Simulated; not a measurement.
# A T-TaSe2 monolayer in a cell of 2 units: does it distort?, part 3 of 3

Aim: test whether a periodic distortion survives relaxation in a T-TaSe2 monolayer in a cell of 2 units, and see what it does to the bands. Spin–orbit coupling is left out of the bands unless a step names it.

DFT, LDA, plane-wave PAW, default files, scalar-relativistic.

So far, work function, upper face (eV): step 2 (the plain sheet) 4.90; step 3 (relaxation) 4.89.

## (4) Unfolding onto the small cell (continued)

States with weight above 0.08 nearest the zero at K of the zone, within the window kept, -4.0 to 2.4 eV (levels that the program groups as degenerate share a row):

```
E (eV)  weight, total
 -3.36           1.00
 -3.35           1.00
 -3.35           1.00
  1.41           1.00
  1.52           1.00
  1.52           1.00
```

States with weight above 0.08 nearest the zero at Γ of the zone, within the window kept, -4.0 to 2.4 eV (levels that the program groups as degenerate share a row):

```
E (eV)  weight, total
 -3.17           1.00
 -3.16           1.00
 -2.49           1.00
  0.03           1.00
  0.03           1.00
  0.13           1.00
  0.18           1.00
  0.19           1.00
```

States with weight above 0.08 nearest the zero at M of the zone, within the window kept, -4.0 to 2.4 eV (levels that the program groups as degenerate share a row):

```csv
E (eV),"weight, total"
-3.35,1.00
-2.58,1.00
-1.43,1.00
-1.13,1.00
2.31,1.00
```

The largest force component on a free atom is 0.007 eV/Å, so the atoms are at rest for these settings too. At the Fermi level the DOS is 3.85 states/eV a cell, and on the broadened curves Ta 5d holds 67 % of the total there.

## (5) Constant-energy maps

Analysers record intensity over the zone at fixed energy, so the same weights are taken on a square grid of wave vectors.

Input file input.yaml:

```yaml
crystal:
  lattice:
    - [5.1555, 2.976529313, 0.0]
    - [-1.7185, 2.976529313, 0.0]
    - [0.0, 0.0, 18.2016666666]
  atoms:
    - { symbol: Se, position: [0.6774629279, 0.0137195635, 0.5891522102] }
    - { symbol: Se, position: [0.1774740675, 0.5137442944, 0.5891608594] }
    - { symbol: Ta, position: [0.3436519319, 1.0137072341, 0.4995081538] }
    - { symbol: Ta, position: [0.8436747485, 0.5137074522, 0.4995092524] }
    - { symbol: Se, position: [0.5098743045, 0.5137456044, 0.409866795] }
    - { symbol: Se, position: [0.0098673897, 0.0137207013, 0.4098550692] }
kpoints:
  mp_grid: { grid: [8, 14, 1] }
scf:
  occupations: { method: fermi_dirac, width: 0.02 }
  n_extra_bands: 9
hamiltonian:
  xc: lda
  pseudopotentials: { kind: paw }
output:
  forces: true
  write_potential: true
  volumetric_format: []
  eigenstates:
    kpoints:
      - [0.3058233, -0.2620901, 0.0]
      - [0.4132298, -0.2978922, 0.0]
      - [-0.4793638, -0.3336944, 0.0]
      - [-0.3719572, -0.3694966, 0.0]
      - [-0.2645507, -0.4052987, 0.0]
      - [-0.1571443, -0.4411009, 0.0]
      # [... 213 more points ...]
      - [-0.1074064, 0.0358022, 0.0]
      - [0.0, 0.0, 0.0]
    e_range: [-3.0, 1.5]
    unfold: { supercell_matrix: [[2, 1, 0], [0, 1, 0], [0, 0, 1]] }
```

Started as:

```sh
> dft run input.yaml --threads 4 --pin off --max-ram 12288MiB --backend cpu --events-out ev --progress --plain --runs-dir out
```

The job ended after 2.6 min (4 threads of Arm Neoverse V1, shared host; peak memory 2.3 GiB).

A(k, E = +0.00 eV), total over kx and ky. Zero: Fermi level; centre [0, 0, 0]; axes [1, 0, 0], [0, 1, 0].

Values in eV⁻¹, 12 rows by 16 columns, each cell a mean:
```
0.84 0.93 0.92 0.60 0.09 0.09 1.78 0.10 0.10 1.77 0.09 0.09 0.61 0.91 0.93 0.84
1.05 0.91 0.21 0.07 0.04 0.09 2.31 0.08 0.08 2.31 0.09 0.04 0.07 0.21 0.92 1.05
0.42 0.61 0.56 1.06 0.32 0.11 1.43 0.11 0.11 1.43 0.11 0.32 1.05 0.56 0.61 0.43
0.67 0.08 0.06 0.30 0.91 0.58 0.68 0.32 0.32 0.68 0.58 0.92 0.30 0.06 0.08 0.67
0.59 1.32 0.68 0.16 0.09 0.39 2.01 2.16 2.19 2.01 0.39 0.09 0.16 0.69 1.32 0.59
0.05 0.16 0.32 0.71 1.48 1.02 2.28 2.39 2.45 2.24 1.02 1.48 0.71 0.32 0.16 0.05
0.05 0.16 0.32 0.71 1.48 1.02 2.24 2.45 2.39 2.28 1.02 1.48 0.71 0.32 0.16 0.05
0.59 1.32 0.69 0.16 0.09 0.39 2.01 2.19 2.16 2.01 0.39 0.09 0.16 0.68 1.32 0.59
0.67 0.08 0.06 0.30 0.92 0.58 0.68 0.32 0.32 0.68 0.58 0.91 0.30 0.06 0.08 0.67
0.43 0.61 0.56 1.05 0.32 0.11 1.43 0.11 0.11 1.43 0.11 0.32 1.06 0.56 0.61 0.42
1.05 0.92 0.21 0.07 0.04 0.09 2.31 0.08 0.08 2.31 0.09 0.04 0.07 0.21 0.91 1.05
0.84 0.93 0.91 0.61 0.09 0.09 1.77 0.10 0.10 1.78 0.09 0.09 0.60 0.92 0.93 0.84
```
Columns: kx (Å⁻¹) from -1.31 to 1.31; rows upwards: ky (Å⁻¹) from -1.31 to 1.31.

A(k, E = -0.50 eV), total over kx and ky. Zero: Fermi level; centre [0, 0, 0]; axes [1, 0, 0], [0, 1, 0].

Ten even steps from '0' (0.01 eV⁻¹) to '9' (3.61 eV⁻¹):
```
381000000808000000184
000000000606000000000
000000000505000000000
000000000606000000000
243000000808000000342
600240000303000032006
080008000171000800080
002300400010004003200
000026330000043620000
000000000272000000000
000000000919000000000
000000000272000000000
000026340000033620000
002300400010004003200
080008000171000800080
600230000303000042006
243000000808000000342
000000000606000000000
000000000505000000000
000000000606000000000
481000000808000000183
```
Columns: kx (Å⁻¹) from -1.31 to 1.31; rows upwards: ky (Å⁻¹) from -1.31 to 1.31.

Levels are drawn here with a half width of 0.1 eV, so heights of A(k,E) don't compare between steps with other widths.

In the map at +0.00 eV the intensity peaks 0.00 Å⁻¹ from the map's centre (the map runs past the first zone), and 10 % of the points pass 30 % of that peak; the grid step of 0.13 Å⁻¹ is coarse against sharp contours.

## (6) What came out

```yaml
least_gap_of_the_main_run_on_its_meshes_and_path: under 0.05 eV or none
weight_of_the_stored_levels_near_the_edges_6_ev_each_way_at_most_held_by_levels_of_under_half_a_state: 1 %, in 0.1 levels a point
work_function_upper_face: 4.91 eV
strongest_listed_peak_within_13_ev_of_the_zero_at_1486p7_ev: 3.4 eV binding, mostly Se 4p
strongest_listed_peak_within_13_ev_of_the_zero_at_21p2_ev: 3.4 eV binding, mostly Ta 5d
ta_5d_centre_of_the_filled_part: -3.98 eV (4.0 states an atom)
dos_at_the_fermi_level_a_formula_unit_s_cell: 1.92 against 1.57 states/eV in the plain cell (other meshes)
```

What this shows: In a T-TaSe2 monolayer in a cell of 2 units, 96 % of the unfolded weight of the stored levels near the edges (6 eV each way at most) lies in levels of weight 0.8 or more, which follow one band of the small cell, and 1 % in levels under 0.5; close or degenerate levels can share a band's weight without a visible splitting, and the cell has no clear gap on its mesh. The gain in energy isn't known, since no plain cell was relaxed on a matching mesh. After relaxation the atoms stand up to 0.00 Å off the plain lattice's sites, so the start's displacements died away: from this one start no distortion of this period was found. At 21.2 eV the valence spectrum has its highest listed peaks within 10.8 eV at 0.3 eV (Ta 5d), 3.4 eV (Ta 5d) and 4.8 eV (Se 4p). At 1486.7 eV the valence spectrum has its highest listed peaks within 13 eV at 0.3 eV (Ta 5d), 3.4 eV (Se 4p) and 4.8 eV (Se 4p). The shell named is the one with most of the intensity, cross sections included, not always the one with most states there. In the main run, from 1486.7 eV towards hard X-rays the Se 4s share grows by 23 points, as its cross section falls more slowly with photon energy than those of the shells it gains on. Small or evenly spaced maxima in the DOS and spectra can be ripples of the k-mesh. Spin–orbit coupling is left out, which matters for the heavy atoms here. Point labels of the unfolded spectra are those of the small cell's ideal zone; band tables of other cells use their own zones, and a strained cell shifts the points a little. In an ordered cell, fractional weights come from the new period, which folds the small cell's bands onto each other and mixes them.

[Logs are printed without paths, hosts, clocks, repeated set-up lines and the standing remarks that a program may print on its own settings, such as how far it seeks lower states.]

[Hosts, paths, dates, database ids (printed as entryN), source tags and the programs' standing remarks are cut or masked in the printed files.]

[Maps of the electrostatic potential energy from the program leave out the sawtooth potential of an applied field or a dipole correction, so their vacuum need not be flat; work functions include it.]
